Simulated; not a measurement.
# B2Ru (Pmmn): Migdal–Eliashberg transition temperature, part 2 of 2

Wanted: λ, ω_log and Tc of B2Ru (Pmmn). The cell shown first is a relaxed one, from steps not shown here.

DFT PBEsol, scalar-relativistic, plane waves, PAW.

So far: The cell after earlier relaxation steps; Coupling and resistivity: q 3×2×2, k 9×6×8, scattering 16×8×12.

### 2. Coupling and resistivity: q 3×2×2, k 9×6×8, scattering 16×8×12 (continued)

The Eliashberg function α²F has structure finer than the step of the table below, so its rows give means over 2.5 meV, whole bins alone (the curve runs from 0.407 to 104 meV). Peaks (meV: height): α²F 25.64: 0.250, 27.27: 0.240, 32.97: 0.214, 66.35: 0.106, 83.45: 0.347, 85.08: 0.384, 89.15: 0.169; B 66.35: 0.102, 76.94: 0.0684, 83.45: 0.340, 85.08: 0.378, 89.15: 0.168; Ru 25.64: 0.243, 27.27: 0.234, 32.97: 0.207.

The Eliashberg function α²F by phonon energy; means over each step:

```
phonon energy (meV)      α²F        B       Ru
                2.5   9.5e-5   1.7e-6   7.5e-5
                5.0   8.2e-4   1.4e-4   6.9e-4
                7.5  0.00283   4.4e-4  0.00236
               10.0  0.00992  0.00126  0.00864
               12.5   0.0256  0.00270   0.0228
               15.0   0.0436  0.00424   0.0394
               17.5    0.103  0.00770   0.0952
               20.0    0.179   0.0112    0.168
               22.5    0.218  0.00956    0.208
               25.0    0.223  0.00663    0.216
               27.5    0.205  0.00549    0.200
               30.0    0.151  0.00473    0.146
               32.5    0.148  0.00481    0.143
               35.0   0.0488  0.00124   0.0475
               37.5   2.7e-4        0   2.7e-4
               40.0        0        0        0
               42.5        0        0        0
               45.0        0        0        0
               47.5        0        0        0
               50.0   1.2e-4   1.1e-4   7.3e-6
               52.5   0.0199   0.0185  0.00136
               55.0   0.0518   0.0474  0.00442
               57.5   0.0614   0.0581  0.00345
               60.0   0.0422   0.0398  0.00235
               62.5   0.0359   0.0341  0.00187
               65.0   0.0626   0.0603  0.00229
               67.5   0.0753   0.0720  0.00330
               70.0   0.0196   0.0186   9.9e-4
               72.5   0.0407   0.0388  0.00188
               75.0   0.0514   0.0503  0.00110
               77.5   0.0604   0.0598   6.1e-4
               80.0   0.0286   0.0280   5.4e-4
               82.5    0.212    0.208  0.00433
               85.0    0.322    0.317  0.00503
               87.5    0.175    0.174  0.00124
               90.0    0.119    0.118   8.7e-4
               92.5   0.0658   0.0651   5.9e-4
               95.0   0.0272   0.0268   3.7e-4
               97.5   0.0152   0.0149   2.9e-4
              100.0   0.0117   0.0115   2.0e-4
              102.5  0.00723  0.00706   1.4e-4
```

Anisotropic full-bandwidth solution, weighted at the Fermi level. Gaps:

```
 mu*  T (K)  mean gap (meV)  5 % (meV)  95 % (meV)  mean Z
 0.1  0.466           0.241     0.0936       0.376     1.4
 0.1  0.933           0.227     0.0875       0.354     1.4
 0.1    1.4           0.179     0.0685       0.281     1.4
 0.1   1.68            0.12     0.0455       0.188     1.4
0.13   0.25           0.124     0.0366       0.204     1.4
0.13  0.501           0.116      0.034       0.191     1.4
0.13  0.751          0.0915     0.0264       0.151     1.4
0.13  0.901          0.0611     0.0175       0.101     1.4
0.16  0.123          0.0574     0.0104       0.101     1.4
0.16  0.245          0.0535    0.00956      0.0939     1.4
0.16  0.368           0.042     0.0074       0.074     1.4
0.16  0.441           0.028    0.00489      0.0494     1.4
```

dTc/da2F against phonon energy:

```
phonon energy (meV)  dTc/da2F (K/meV)
                  5              2.54
                 10              1.59
                 15              1.17
                 20             0.922
                 25             0.757
                 30             0.640
                 35             0.553
                 40             0.485
                 45             0.430
                 50             0.386
                 55             0.349
                 60             0.317
                 65             0.291
                 70             0.268
                 75             0.247
                 80             0.230
                 85             0.214
                 90             0.200
                 95             0.188
                100             0.177
```

Share of the Fermi-level states against lambda of a state:

```
lambda of a state  share of the Fermi-level states
            0.161                           1.0e-4
            0.183                           0.0182
            0.204                           0.0084
            0.226                           0.0465
            0.247                           0.0106
            0.269                           0.0376
            0.290                            0.065
            0.312                           0.0429
            0.333                           0.0479
            0.354                           0.0797
            0.376                            0.131
            0.397                            0.151
            0.419                            0.102
            0.440                           0.0241
            0.462                           0.0591
            0.483                           0.0182
            0.505                           0.0784
            0.526                           0.0023
            0.547                           0.0142
            0.569                           0.0227
            0.590                           0.0024
            0.612                           0.0293
            0.633                                0
            0.655                           0.0081
```

### 3. Results

| Quantity | Value |
| --- | --- |
| meshes | q 3×2×2, k 9×6×8, scattering 16×8×12 |
| coupling constant λ | 0.389 |
| log mean phonon energy ħω_log | 30.4 meV |
| Allen–Dynes Tc at μ* = 0.1 | 1.27 K |
| Allen–Dynes Tc at μ* = 0.13 | 0.52 K |
| anisotropic Eliashberg Tc at μ* = 0.1 | 1.87 K |
| anisotropic Eliashberg Tc at μ* = 0.13 | 1 K |

In the last run (PBEsol, q 3×2×2, k 9×6×8, scattering 16×8×12), with λ = 0.39 and ħω_log = 30.4 meV, Tc at μ* = 0.13 is 0.51 K by McMillan's formula, 0.52 K by Allen and Dynes's and 1 K by the anisotropic Eliashberg equations. Allen and Dynes's formula meets the measured 1.5 K at μ* near 0.09. Raising μ* from 0.10 to 0.16 lowers the Allen–Dynes value from 1.3 to 0.15 K. The mean gap at a quarter of Tc gives 2Δ/k_B Tc = 2.88, against 3.53 in weak-coupling theory. The gap spreads from 0.037 to 0.20 meV over nine tenths of the Fermi surface. By the run's own test λ is not converged in the fine mesh: it moves by 9 % between the two finest. The run's transport test calls it not converged in the mesh; ρ(300 K) moves by 123 % in the component that moves most. μ* is a typed number, phonons are harmonic, and spin fluctuations are left out; at μ* = 0.13 McMillan's formula turns 1 % in λ into about 8.2 % in Tc.

Calculation against experiment:

| quantity | measured | Allen–Dynes, PBEsol, q 3×2×2, fine 16×8×12 | Eliashberg, PBEsol, q 3×2×2, fine 16×8×12 |
| --- | --- | --- | --- |
| superconducting transition temperature (μ* = 0.13) (kelvin) | 1.5 | 0.52 (-65.3 %) | 1.00 (-33.3 %) |

Measured values from arxiv:1709.06954 (2017).

How well it matches: For the superconducting transition temperature, of the levels listed nearest comes Eliashberg, PBEsol, q 3×2×2, fine 16×8×12 (-33.3 %, a clear miss) and farthest Allen–Dynes, PBEsol, q 3×2×2, fine 16×8×12 (-65.3 %, a clear miss). Limits of convergence are named above.

Cost of the run (DFPT phonons and electron-phonon coupling, PBEsol, B2Ru, 6 atoms, k-mesh 9×6×8, cutoff 420 eV, q-mesh 3×2×2, dense mesh 16×8×12): 72 s of wall time on 1 × NVIDIA GB200 (shared by up to 2 runs) with 16 threads of Arm Neoverse V2, shared host.

[Logs are printed without paths, hosts, clocks, repeated set-up lines and the standing remarks that a program may print on its own settings, such as how far it seeks lower states.]

[Hosts, paths, dates, database ids (printed as entryN), source tags and the programs' standing remarks are cut or masked in the printed files.]
